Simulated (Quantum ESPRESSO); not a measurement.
# λ and ρ(T) of MgB2 (P6/mmm) from pw.x, ph.x and EPW

How strongly do phonons scatter the electrons of MgB2 (P6/mmm), and how dense must the meshes be?

Method: DFT LDA, scalar-relativistic, plane waves, PseudoDojo 0.4.1 norm-conserving pseudopotentials, in Quantum ESPRESSO 7.5.

The experiments to compare with:

“Identification and Characterization of Two Energy Gaps in Superconducting MgB2 by Specific-Heat Measurements” (2001, arxiv:cond-mat/0107072) reports for MgB2, by low-temperature specific heat in magnetic fields to 9 T (Mg11B2 powder reacted from 11B and Mg at 850 C under 50 bar argon): Sommerfeld coefficient γ (normal-state electronic coefficient per mol formula unit …) 2.6 ± 0.1 mJ/(mol K²); superconducting transition temperature (Tc from entropy-conserving construction, zero field, 11B isotope) 38.7 K.

## Step 1: Set-up

Symmetry: P6/mmm, No. 191, hexagonal system. The conventional cell has a = 3.085 Å, b = 3.085 Å, c = 3.523 Å, α = 90.00°, β = 90.00°, γ = 120.00°. Nearest to Mg lie 12 B at 2.51 Å. Nearest to B lie 3 B at 1.78 Å and 6 Mg at 2.51 Å. Farther neighbours are not listed.

Structure file:

```cif
data_structure
_symmetry_space_group_name_H-M 'P 1'
_symmetry_Int_Tables_number 1
_cell_length_a 3.0850
_cell_length_b 3.0850
_cell_length_c 3.5230
_cell_angle_alpha 90.000
_cell_angle_beta 90.000
_cell_angle_gamma 120.000
_cell_volume 29.04
loop_
_atom_site_label
_atom_site_type_symbol
_atom_site_fract_x
_atom_site_fract_y
_atom_site_fract_z
_atom_site_occupancy
Mg1 Mg 0.00000 0.00000 0.00000 1
B2 B 0.33333 0.66667 0.50000 1
B3 B 0.66667 0.33333 0.50000 1
```

## Step 2: Relaxation

The cell is relaxed under the functional used for all that follows.

relax.in

```
&control
   calculation = 'vc-relax'
   prefix = 'x'
   outdir = './tmp'
   pseudo_dir = './pseudo'
   tprnfor = .true.
   tstress = .true.
   etot_conv_thr = 1.0d-05
   forc_conv_thr = 4.0d-04
/
&system
   ibrav = 0
   nat = 3
   ntyp = 2
   ecutwfc = 84.0
   occupations = 'smearing'
   smearing = 'mv'
   degauss = 0.02
/
&electrons
   conv_thr = 1.0d-11
/
&ions
/
&cell
   press_conv_thr = 0.4
/
ATOMIC_SPECIES
 Mg     24.3050  Mg.upf
 B      10.8100  B.upf
CELL_PARAMETERS angstrom
     3.085000000    0.000000000    0.000000000
    -1.542500000    2.671688371    0.000000000
     0.000000000    0.000000000    3.523000000
ATOMIC_POSITIONS crystal
 Mg     0.000000000   0.000000000   0.000000000
 B      0.333333333   0.666666667   0.500000000
 B      0.666666667   0.333333333   0.500000000
K_POINTS automatic
 9 9 6 0 0 0
```

Launch:

```bash
OMP_NUM_THREADS=1 mpirun -n 8 pw.x -nk 8 -in relax.in > relax.out
```

The log of the run:

```text
Program PWSCF v.7.5

     This program is part of the open-source Quantum ESPRESSO suite
     for quantum simulation of materials; please cite
         "P. Giannozzi et al., J. Phys.:Condens. Matter 21 395502 (2009);
         "P. Giannozzi et al., J. Phys.:Condens. Matter 29 465901 (2017);
         "P. Giannozzi et al., J. Chem. Phys. 152 154105 (2020);
     in publications or presentations arising from this work. More details at

     Message from routine setup:
     using ibrav=0 with symmetry is DISCOURAGED, use correct ibrav instead

     G-vector sticks info
     --------------------
     sticks:   dense  smooth     PW     G-vecs:    dense   smooth      PW
     Sum         769     769    241                20331    20331    3345

     Using Slab Decomposition

     bravais-lattice index     =            0
     lattice parameter (alat)  =       5.8298  a.u.
     unit-cell volume          =     195.9522 (a.u.)^3
     number of atoms/cell      =            3
     number of atomic types    =            2
     number of electrons       =        16.00
     number of Kohn-Sham states=           12
     kinetic-energy cutoff     =      84.0000  Ry
     charge density cutoff     =     336.0000  Ry
     scf convergence threshold =      1.0E-11
     mixing beta               =       0.7000
     number of iterations used =            8  plain     mixing
     energy convergence thresh.=      1.0E-05
     force convergence thresh. =      4.0E-04
     press convergence thresh. =      4.0E-01
     Exchange-correlation= SLA  PW   NOGX NOGC
                           (   1   4   0   0   0   0   0)
     nstep                     =           50

     celldm(1)=   5.829805  celldm(2)=   0.000000  celldm(3)=   0.000000
     celldm(4)=   0.000000  celldm(5)=   0.000000  celldm(6)=   0.000000

     crystal axes: (cart. coord. in units of alat)
               a(1) = (   1.000000   0.000000   0.000000 )
               a(2) = (  -0.500000   0.866025   0.000000 )
               a(3) = (   0.000000   0.000000   1.141977 )
[...]
number of Kohn-Sham states=           12
     number of k points=    48  Marzari-Vanderbilt smearing, width (Ry)=  0.0200
     estimated scf accuracy    <       0.33663824 Ry
     estimated scf accuracy    <       0.06641530 Ry
     estimated scf accuracy    <       0.00037483 Ry
     estimated scf accuracy    <       0.00000894 Ry
     estimated scf accuracy    <       0.00000025 Ry
     estimated scf accuracy    <          9.4E-09 Ry
     estimated scf accuracy    <          5.1E-10 Ry
     estimated scf accuracy    <          3.6E-11 Ry
     number of k points=    48  Marzari-Vanderbilt smearing, width (Ry)=  0.0200
     estimated scf accuracy    <       0.35516026 Ry
     estimated scf accuracy    <       0.06597988 Ry
     estimated scf accuracy    <       0.00034422 Ry
     estimated scf accuracy    <       0.00000984 Ry
     estimated scf accuracy    <       0.00000019 Ry
     estimated scf accuracy    <          9.1E-09 Ry
     estimated scf accuracy    <          8.0E-10 Ry
     estimated scf accuracy    <          3.1E-11 Ry
     estimated scf accuracy    <          2.5E-13 Ry
     the Fermi energy is     9.4380 ev
!    total energy              =    -130.42321876 Ry
     estimated scf accuracy    <          7.6E-14 Ry
     convergence has been achieved in  10 iterations
          total   stress  (Ry/bohr**3)                   (kbar)     P=       -0.20
   JOB DONE.
```

Elapsed: 12 s, on 8 MPI ranks of Arm Neoverse V2, shared host.

This step gave:

* free energy: -1774.4983 eV
* pressure: -0.01967 GPa
* volume per atom: 9.217 Å³/atom

The volume ends at 9.217 Å³ an atom, -4.8 % from the start.

## Step 3: Ground state

Linear response needs a tightly converged ground state.

scf.in

```
&control
   calculation = 'scf'
   prefix = 'x'
   outdir = './tmp'
   pseudo_dir = './pseudo'
   tprnfor = .true.
   tstress = .true.
/
&system
   ibrav = 0
   nat = 3
   ntyp = 2
   ecutwfc = 84.0
   occupations = 'smearing'
   smearing = 'mv'
   degauss = 0.02
/
&electrons
   conv_thr = 1.0d-12
/
ATOMIC_SPECIES
 Mg     24.3050  Mg.upf
 B      10.8100  B.upf
CELL_PARAMETERS angstrom
     3.034477600    0.000000000    0.000000000
    -1.517238800    2.627934700    0.000000000
     0.000000000    0.000000000    3.467507100
ATOMIC_POSITIONS crystal
 Mg     0.000000000   0.000000000   0.000000000
 B      0.333333300   0.666666700   0.500000000
 B      0.666666700   0.333333300   0.500000000
K_POINTS automatic
 9 9 6 0 0 0
```

Launch:

```bash
OMP_NUM_THREADS=1 mpirun -n 8 pw.x -nk 8 -in scf.in > scf.out
```

The log of the run:

```text
[banner, memory and clock lines left out]
[...]
number of Kohn-Sham states=           12
     number of k points=    48  Marzari-Vanderbilt smearing, width (Ry)=  0.0200
     estimated scf accuracy    <       0.35561584 Ry
     estimated scf accuracy    <       0.06631177 Ry
     estimated scf accuracy    <       0.00033162 Ry
     estimated scf accuracy    <       0.00000948 Ry
     estimated scf accuracy    <       0.00000020 Ry
     estimated scf accuracy    <          8.8E-09 Ry
     estimated scf accuracy    <          8.4E-10 Ry
     estimated scf accuracy    <          2.9E-11 Ry
     the Fermi energy is     9.4380 ev
!    total energy              =    -130.42321860 Ry
     estimated scf accuracy    <          6.6E-13 Ry
     convergence has been achieved in   9 iterations
          total   stress  (Ry/bohr**3)                   (kbar)     P=       -0.20
```

Wall time 2.9 s (8 MPI ranks); 22 s of CPU time.

This step gave:

```yaml
fermi_energy: 9.438 eV
```

The Fermi level lies at 9.438 eV and the pressure is -0.020 GPa.

(Continued in part 2 of 5.)

[The logs of pw.x and epw.x are selected lines.]

[Logs are printed without paths, hosts, clocks, repeated set-up lines and the standing remarks that a program may print on its own settings, such as how far it seeks lower states.]

[Hosts, paths, dates, database ids (printed as entryN), source tags and the programs' standing remarks are cut or masked in the printed files.]
